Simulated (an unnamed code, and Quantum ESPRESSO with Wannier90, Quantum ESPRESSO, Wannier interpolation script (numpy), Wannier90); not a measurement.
**FeB in the unnamed code and in Quantum ESPRESSO with Wannier90**

The same cell of FeB goes through two programs. Which numbers are robust?

Program: unnamed code, and Quantum ESPRESSO with Wannier90. Level of theory: PBE, plane waves, spinors with spin–orbit coupling; Wannier interpolation. Results are calculated unless marked as measured.

This is a report of a sequence of runs, with most program output left out.

## (1) The structure

Symmetry: Cmcm, No. 63, orthorhombic system. The conventional cell has a = 2.905 Å, b = 7.584 Å, c = 2.921 Å, α = 90.00°, β = 90.00°, γ = 90.00°. Fe has 7 B at 2.15 to 2.18 Å nearest. Nearest to B lie 2 B at 1.78 Å and 7 Fe at 2.15 to 2.18 Å. Farther neighbours are not listed.

Structure file:

```cif
data_structure
_symmetry_space_group_name_H-M 'Cmcm'
_symmetry_Int_Tables_number 63
_cell_length_a 2.9049
_cell_length_b 7.5838
_cell_length_c 2.9208
_cell_angle_alpha 90.000
_cell_angle_beta 90.000
_cell_angle_gamma 90.000
_cell_volume 64.35
loop_
_atom_site_label
_atom_site_type_symbol
_atom_site_symmetry_multiplicity
_atom_site_Wyckoff_symbol
_atom_site_fract_x
_atom_site_fract_y
_atom_site_fract_z
_atom_site_occupancy
Fe1 Fe 4 c 0.50000 0.64577 0.75000 1
B1 B 4 c 0.50000 0.93339 0.75000 1
```

The cell is taken from the Materials Project. The cell comes from a database of computed structures and need not be a phase that has been made.

## (2) The state with spin–orbit coupling, the unnamed code

Without spin–orbit coupling the anomalous Hall conductivity of a collinear magnet vanishes, so the run uses two-component states. It also sets the energy scale for the windows of the Wannier step. With the coupling on, the direction of the moments lowers the symmetry and decides which components may be finite. A path through the zone is solved too, as a test for the model.

Starting order: parallel moments, majority spin along (0.00, 0.00, 1.00).

input.yaml reads:

```yaml
crystal:
  lattice:
    - [1.45245122, -3.79189529, 0.0]
    - [1.45245122, 3.79189529, 0.0]
    - [0.0, 0.0, 2.92077102]
  atoms:
    - { symbol: Fe, position: [0.85423014, 0.14576986, 0.75], spin: 2.8, spin_axis: [0.0, 0.0, 1.0] }
    - { symbol: Fe, position: [0.14576986, 0.85423014, 0.25], spin: 2.8, spin_axis: [0.0, 0.0, 1.0] }
    - { symbol: B, position: [0.56660974, 0.43339026, 0.75] }
    - { symbol: B, position: [0.43339026, 0.56660974, 0.25] }
kpoints:
  mp_grid: { grid: [8, 8, 7] }
  band_path:
    path:
      - [0.0, 0.0, 0.0]
      - [-0.5, 0.5, 0.0]
      - [-0.2866800947, 0.7133199053, 0.0]
      - [0.2866800947, 0.2866800947, 0.0]
      - [0.0, 0.0, 0.0]
      - [0.0, 0.0, 0.5]
    npoints: 15
scf:
  occupations: { method: fermi_dirac, width: 0.05 }
  n_extra_bands: 32
  max_iter: 120
hamiltonian:
  xc: pbe
  pseudopotentials: { kind: nc_fr }
magnetization:
  noncollinear: true
  spin_orbit: true
basis:
  ecutwfc: 980.0
output:
  write_bands: true
  eigenvalues: true
checkpoint:
  write: ck
```

The run is started by

```
> dft run input.yaml --threads 4 --pin off --max-ram 9216MiB --backend cpu --events-out ev --progress --plain --runs-dir out
```

The job ended after 76 s (4 threads of Arm Neoverse V1, shared host; peak memory 1.2 GiB).

Numbers from this step:

```
Fermi energy  : 18.46 eV
magnetization : 3.239 μB
```

The run ends ferromagnetic, in the typed pattern.

The cutoff lies under the one recommended for these potentials, to save time; total energies need not be converged at it.

## (3) Wannier functions

The dense sums are done on a tight-binding model made from this coarse mesh. The frozen window covers the Fermi energy, where the model has to be best; the outer window reaches high to give the trial orbitals states to project on.

Trial orbitals: Fe 4s, Fe 4p, Fe 3d, B 2s and B 2p (52 spinor functions). The windows are counted from the Fermi energy of the run before: outer to 48.0 eV above it, frozen to 3.0 eV.

input.yaml, the sections that differ from step 2:

```yaml
kpoints:
  mp_grid: { grid: [8, 8, 7] }
checkpoint:
  read: ck
  post_process_only: true
output:
  wannier:
    kmesh: [5, 5, 5]
    projections:
      - { species: Fe, l: s, shell: 4 }
      - { species: Fe, l: p, shell: 4 }
      - { species: Fe, l: d, shell: 3 }
      - { species: B, l: s, shell: 2 }
      - { species: B, l: p, shell: 2 }
    seedname: w
    disentanglement:
      window: [4.35, 66.46]
      frozen_window: [4.35, 21.46]
      conv_tol: 1.0e-07
      mix: 1.0
    minimise: true
    conv_tol: 1.0e-05
    max_iter: 1500
    write_tb: true
    ahc: { kmesh: [15, 15, 15], sigma_tolerance_s_per_cm: 50.0 }
# crystal, scf, hamiltonian, magnetization, basis: as in step 2
```

Run time: 6.7 min. Hardware: 4 threads; peak memory 1.5 GiB.

Read from the output:

```yaml
gauge_invariant_spread: 25.51 Å²
total_spread: 28.25 Å²
line_searches_of_the_spread: 28
subspace_iterations: 501
mean_miss_of_frozen_states_between_mesh_points: 0.003463 eV
```

The run warns that some states missed the solver's threshold; the test on the path below shows whether that reached the model.

## (4) Berry-phase sums

Now the model is summed over the zone. Several meshes show the convergence; the finer ones use the symmetry of the state to skip equivalent points.

A script picks the subspace from the projections, lowers the spread by a short descent, and takes spin and orbital operators from the orthonormalised projections. Pairs of states closer than 0.02 eV are damped in the spin and orbital sums (the key broadening serves the optics alone). Meshes are rounded to multiples of the Wannier mesh, and the results are averaged over the point group, which imposes its zeros and equalities. The tops of the windows are set anew from the energies on the Wannier mesh. The key l_leaves_out drops the listed p shells from the orbital operator. Vectors are given as (σ_yz, σ_zx, σ_xy). The axis is that of the majority spin, which the programs print as a positive magnetization (up less down electrons); the magnetic moment of electrons points against their spin, so papers that count along it give the other sign.

berry.in reads:

```
seed = w
model = projections
fermi_energy = 18.45679
temperature = 300
threads = 4
electrons = 22
moments = 0.000 0.000 1.614  0.000 -0.000 1.614  0.000 0.000 0.131  -0.000 -0.000 0.131
meshes = 15 15 15  30 30 30  45 45 45
reduce_mesh = true
outer_window = 4.35 65.46
frozen_window = 4.35 21.46
subspace_iterations = 15
spread_steps = 150
start = atomic
l_leaves_out = 3 4  # p shells of the metals
broadening = 0.05
plane = -0.0 -0.5 -0.5  0 1 0  0 0 1
plane_points = 61
node_window = 0.2
node_mesh = 10
tight_binding_limit = true
bands_file = bands.tsv
path = 0 0 0  -0.5 0.5 0  -0.28668009 0.71331991 0  0.28668009 0.28668009 0  0 0 0  0 0 0.5
check_window = 1.5
```

The run is started by

```
> python berry.py berry.in
```

The job ended after 3.8 min (4 threads; peak memory 1.1 GiB).

The model follows the run's bands within 1.5 eV of the Fermi energy to 4.9 meV r.m.s. and 35 meV at worst, inside the 50 and 400 meV that were set as limits.

On the meshes from coarse to fine the Hall conductivity along the spin axis at 300 K reads -394, -346 and -336 S/cm. The last step changes it by about 3 %.

On the meshes from coarse to fine the spin Hall component z:xy at 300 K reads -80, -62 and -66 (hbar/e) S/cm. The last step changes it by about 6 %.

T = 300 K, mesh [45, 45, 45]. Table of anomalous Hall conductivity, xy by shift of the Fermi energy, zero at the neutral filling:

```csv
shift of the Fermi energy (eV),"anomalous Hall conductivity, xy (S/cm)"
-1.50,-815
-1.40,-1256
-1.30,-1643
-1.20,-1682
-1.10,-1121
-1.00,-566
-0.90,-372
-0.80,-378
-0.65,-486
-0.55,-496
-0.45,-441
-0.35,-256
-0.25,-256
-0.15,-191
-0.05,-299
0.00,-336
0.05,-381
0.15,-542
0.25,-567
0.35,-223
0.45,-250
0.55,-238
0.65,-352
0.80,-179
0.90,-64.4
1.00,-98.7
1.10,-146
1.20,-203
1.30,-364
1.40,-363
1.50,-122
```

T = 300 K, mesh [45, 45, 45]. The spin Hall conductivity, z:xy by shift of the Fermi energy, zero at the neutral filling:

```csv
shift of the Fermi energy (eV),"spin Hall conductivity, z:xy ((hbar/e) S/cm)"
-1.50,-416
-1.35,-371
-1.20,-593
-1.05,-131
-0.95,-50.8
-0.80,20.6
-0.65,-7.7
-0.50,43.7
-0.35,74.3
-0.20,-4.5
-0.05,-66.8
0.00,-66.2
0.05,-55.3
0.20,-53.1
0.35,51.6
0.50,170
0.65,153
0.80,124
0.95,178
1.05,193
1.20,178
1.35,264
1.50,210
```

## (5) Self-consistent run, Quantum ESPRESSO

The second program starts from the same cell and the same pattern of moments (typed as fractions of the valence charge, somewhat larger).

Starting order: parallel moments, majority spin along (0.00, 0.00, 1.00).

scf.in reads:

```
&control
  calculation = 'scf', prefix = 'w', outdir = './tmp', pseudo_dir = './pseudo'
/
&system
  ibrav = 0, nat = 4, ntyp = 2
  ecutwfc = 77
  occupations = 'smearing', smearing = 'fd', degauss = 0.003675
  nbnd = 71
  noncolin = .true., lspinorb = .true.
  starting_magnetization(1) = 0.262, angle1(1) = 0.0000, angle2(1) = 0.0000
/
&electrons
  conv_thr = 1e-09, mixing_beta = 0.4, mixing_mode = 'plain', electron_maxstep = 100
/
CELL_PARAMETERS angstrom
 1.45245122 -3.79189529 0.00000000
 1.45245122 3.79189529 0.00000000
 0.00000000 0.00000000 2.92077102
ATOMIC_SPECIES
 Fe 1.0 Fe.upf
 B 1.0 B.upf
ATOMIC_POSITIONS crystal
 Fe 0.85423014 0.14576986 0.75000000
 Fe 0.14576986 0.85423014 0.25000000
 B 0.56660974 0.43339026 0.75000000
 B 0.43339026 0.56660974 0.25000000
K_POINTS automatic
 8 8 7 0 0 0
```

The run is started by

```
> OMP_NUM_THREADS=1 mpirun -n 4 pw.x -nk 4 -in scf.in > scf.out
```

This step gave:

| Item | Value |
| --- | --- |
| Fermi energy | 18.46 eV |
| magnetization | 0, 0, 3.24 μB |
| absolute magnetization | 3.62 μB |

The run ends ferromagnetic, in the typed pattern.

## (6) Non-self-consistent run

This interface needs every point of a uniform mesh, without symmetry, and many empty states for the outer window.

nscf.in reads:

```
&control
  calculation = 'nscf', prefix = 'w', outdir = './tmp', pseudo_dir = './pseudo', verbosity = 'low'
/
&system
  ibrav = 0, nat = 4, ntyp = 2
  ecutwfc = 77
  occupations = 'smearing', smearing = 'fd', degauss = 0.003675
  nbnd = 122
  noncolin = .true., lspinorb = .true.
  starting_magnetization(1) = 0.262, angle1(1) = 0.0000, angle2(1) = 0.0000
  nosym = .true., noinv = .true.
/
&electrons
  conv_thr = 1e-09, mixing_beta = 0.4, mixing_mode = 'plain', electron_maxstep = 100, diago_full_acc = .true.
/
CELL_PARAMETERS angstrom
 1.45245122 -3.79189529 0.00000000
 1.45245122 3.79189529 0.00000000
 0.00000000 0.00000000 2.92077102
ATOMIC_SPECIES
 Fe 1.0 Fe.upf
 B 1.0 B.upf
ATOMIC_POSITIONS crystal
 Fe 0.85423014 0.14576986 0.75000000
 Fe 0.14576986 0.85423014 0.25000000
 B 0.56660974 0.43339026 0.75000000
 B 0.43339026 0.56660974 0.25000000
K_POINTS crystal
125
 0.0000000000 0.0000000000 0.0000000000 0.00800000
 0.0000000000 0.0000000000 0.2000000000 0.00800000
 0.0000000000 0.0000000000 0.4000000000 0.00800000
 ... (the rest of the uniform mesh)
```

The run is started by

```
> OMP_NUM_THREADS=1 mpirun -n 4 pw.x -nk 4 -in nscf.in > nscf.out
```

## (7) Overlaps, projections and spin matrices

Overlaps between neighbouring points give spreads and the position operator; the spin matrices serve the spin current.

pw2wan.in reads:

```
&inputpp
  outdir = './tmp', prefix = 'w', seedname = 'w'
  write_mmn = .true., write_amn = .true., write_spn = .true., spn_formatted = .true.
/
```

The run is started by

```
> OMP_NUM_THREADS=1 mpirun -n 4 pw2wannier90.x -in pw2wan.in > pw2wannier90.out
```

## (8) Wannier90

The subspace is chosen for smoothness across the zone with the frozen states kept; with no localisation steps the functions are the projections of the trial orbitals on that subspace.

w.win reads:

```
num_wann = 52
num_bands = 106
exclude_bands = 1-16
dis_win_max = 70.07
dis_froz_max = 21.46
dis_num_iter = 100
dis_conv_tol = 1e-7
dis_mix_ratio = 0.8
num_iter = 0
conv_tol = 1e-6
conv_window = 4
num_print_cycles = 50
guiding_centres = true
spinors = true
spn_formatted = true
write_u_matrices = true
begin projections
f=0.854230,0.145770,0.750000:s;p;d
f=0.145770,0.854230,0.250000:s;p;d
f=0.566610,0.433390,0.750000:s;p
f=0.433390,0.566610,0.250000:s;p
end projections
begin unit_cell_cart
ang
 1.45245122 -3.79189529 0.00000000
 1.45245122 3.79189529 0.00000000
 0.00000000 0.00000000 2.92077102
end unit_cell_cart
begin atoms_frac
Fe 0.85423014 0.14576986 0.75000000
Fe 0.14576986 0.85423014 0.25000000
B 0.56660974 0.43339026 0.75000000
B 0.43339026 0.56660974 0.25000000
end atoms_frac
mp_grid = 5 5 5
begin kpoints
 0.0000000000 0.0000000000 0.0000000000
 0.0000000000 0.0000000000 0.2000000000
 0.0000000000 0.0000000000 0.4000000000
 ... (the rest of the uniform mesh)
end kpoints
```

The run is started by

```
> OMP_NUM_THREADS=1 mpirun -n 4 wannier90.x w > wannier90.out
```

Wannier90's subspace iteration was stopped at its cap, which is common practice; the check of the interpolation is the first test of the model.

This step gave:

```
gauge-invariant spread : 25.75 Å²
diagonal spread        : 0.003260 Å²
off-diagonal spread    : 21.45 Å²
total spread           : 47.20 Å²
```

Interpolated by postw90 (geninterp) along a path through the zone, the model misses the run's bands near the Fermi energy by 7.9 meV r.m.s. (63 meV at most).

## (9) Sums over the zone

The same sums are made on Wannier90's model.

A script takes Wannier90's subspace and gauge as they are, with no iterations of its own, and reads the exact spin matrices. Pairs of states closer than 0.02 eV are damped in the spin and orbital sums (the key broadening serves the optics alone). Meshes are rounded to multiples of the Wannier mesh, and the results are averaged over the point group, which imposes its zeros and equalities. Vectors are given as (σ_yz, σ_zx, σ_xy). The axis is that of the majority spin, which the programs print as a positive magnetization (up less down electrons); the magnetic moment of electrons points against their spin, so papers that count along it give the other sign.

berry.in reads:

```
seed = w
model = wannier90
reduce_mesh = true
fermi_energy = 18.45603
temperature = 300
threads = 4
electrons = 22
moments = 0.000 0.000 1.648  0.000 -0.000 1.648  0.000 0.000 -0.042  0.000 -0.000 -0.042
meshes = 15 15 15  30 30 30  45 45 45
outer_window = 4.3 70.07
frozen_window = 4.3 21.46
broadening = 0.05
plane = -0.5 -0.5 -0.0  1 0 0  0 1 0
plane_points = 61
node_window = 0.2
node_mesh = 10
```

The run is started by

```
> python berry.py berry.in
```

Run time: 1.9 min. Hardware: 4 threads; peak memory 1 GiB; 4.5 min of CPU time.

The model follows the run's bands within 1.5 eV of the Fermi energy to 7.9 meV r.m.s. and 63 meV at worst, inside the 50 and 400 meV that were set as limits.

On the meshes from coarse to fine the Hall conductivity along the spin axis at 300 K reads -401, -372 and -325 S/cm. The last step changes it by about 15 %, so the sum is not converged.

On the meshes from coarse to fine the spin Hall component z:xy at 300 K reads -88, -60 and -53 (hbar/e) S/cm. The last step changes it by about 13 %, so the sum is not converged.

## (10) The two chains compared

Potentials: norm-conserving in the unnamed code, norm-conserving in Quantum ESPRESSO (the same PseudoDojo files). Cutoffs 980 and 1047.6 eV, self-consistent meshes 8×8×7 and 8×8×7, smearing 0.05 and 0.05 eV.

```csv
quantity,unnamed code,Quantum ESPRESSO
Hall conductivity along the spin axis (S/cm),-336,-325
spin Hall conductivity ((hbar/e) S/cm),-66,-53
"miss along the path near the Fermi energy, r.m.s. (eV)",0.004908,0.0079
```

The runs together. Table of anomalous Hall conductivity by shift of the Fermi energy, zero at the neutral filling:

```csv
shift of the Fermi energy (eV),unnamed code (S/cm),Quantum ESPRESSO (S/cm)
-1.50,-815,-908
-1.40,-1256,-1254
-1.35,-1425,-1439
-1.25,-1733,-1840
-1.20,-1682,-1700
-1.10,-1121,-1091
-1.00,-566,-562
-0.95,-461,-475
-0.85,-323,-310
-0.75,-477,-429
-0.70,-520,-498
-0.60,-490,-489
-0.55,-496,-493
-0.45,-441,-430
-0.35,-256,-238
-0.30,-235,-219
-0.20,-234,-270
-0.10,-235,-308
-0.05,-299,-320
0.00,-336,-325
0.05,-381,-359
0.10,-464,-424
0.20,-598,-572
0.30,-387,-370
0.35,-223,-215
0.45,-250,-289
0.55,-238,-269
0.60,-329,-341
0.70,-341,-308
0.75,-312,-282
0.85,-93.7,-75.1
0.95,-32.7,-18.9
1.00,-98.7,-90.4
1.10,-146,-154
1.20,-203,-191
1.25,-310,-286
1.35,-352,-338
1.40,-363,-353
1.50,-122,-158
```

## (11) Summary of results

| Quantity | Value |
| --- | --- |
| Hall conductivity along the spin axis, the unnamed code | -336 S/cm |
| Hall conductivity along the spin axis, Quantum ESPRESSO | -325 S/cm |
| spin Hall conductivity, the unnamed code | -66 (hbar/e) S/cm |
| spin Hall conductivity, Quantum ESPRESSO | -53 (hbar/e) S/cm |

What this shows: The Hall conductivities, -336 and -325, differ by 3.3 % of the larger, which lies inside the last mesh step of the sums (47), so no difference between the programs is shown. The spin Hall conductivities, -66 and -53, differ by 20 % of the larger, more than the last mesh step of either sum. The cause can lie in the models or in the self-consistent states themselves; these runs don't tell which. In doubt for the unnamed code: the spin Hall value (on the coarsest mesh the averaging over the point group removed a part that isn't small against it). A shift of the Fermi energy by ±0.1 eV moves the largest component of the unnamed-code model between -464 and -235 S/cm, so doping, disorder or another functional can change it much. Leaving out the off-diagonal position elements (the tight-binding limit) moves the Hall vector by 0.34 %. In doubt for Quantum ESPRESSO: the Hall value (not converged in the mesh) and the spin Hall value (not converged in the mesh; on the coarsest mesh the averaging over the point group removed a part that isn't small against it). Over the scan the two curves (xy) lie furthest apart at a shift of -1.25 eV (-1733 against -1840), which is 5.9 % of the larger curve's peak. Both models are summed by one script on like meshes, so this tests the states and the Wannier functions, not the sum. The spin operators differ too: projected for the unnamed code, exact for Quantum ESPRESSO. postw90, at 0 K, on coarse meshes and at the typed Fermi energy, gives a Hall vector of (0, 0, -479) S/cm on 12×12×11 and a spin Hall component z:xy of -45.8 on 15×15×15; sums at 0 K on such meshes scatter widely, and this one lies far from the dense value. The self-consistent runs give net moments of 3.24 and 3.24 μB a cell. In the results only the spin Hall component with the spin along the moments is given; where spin–orbit splittings are small, it also hangs on the damping of close pairs (0.02 eV here). Only the intrinsic part is computed; wherever there are carriers, scattering adds side-jump and skew parts of either sign. The typed magnetic state was kept; it was not shown to be the lowest, and a real sample may order otherwise. The cell comes from a database of computed structures and need not be a phase that has been made.

[Logs and program files are shortened in this print: banners, set-up blocks, solver, clock and traceback lines can be left out without a mark of their own.]

[Logs are printed without paths, hosts, clocks, repeated set-up lines and the standing remarks that a program may print on its own settings, such as how far it seeks lower states.]

[Hosts, paths, dates, database ids (printed as entryN), source tags and the programs' standing remarks are cut or masked in the printed files.]

[Where a cell is said to come from a database of computed structures, the database is the Materials Project.]

[Lattice constants of own cells that a recipe calls measured were typed without a cited source.]

[This study's Quantum ESPRESSO runs used version 7.5.]
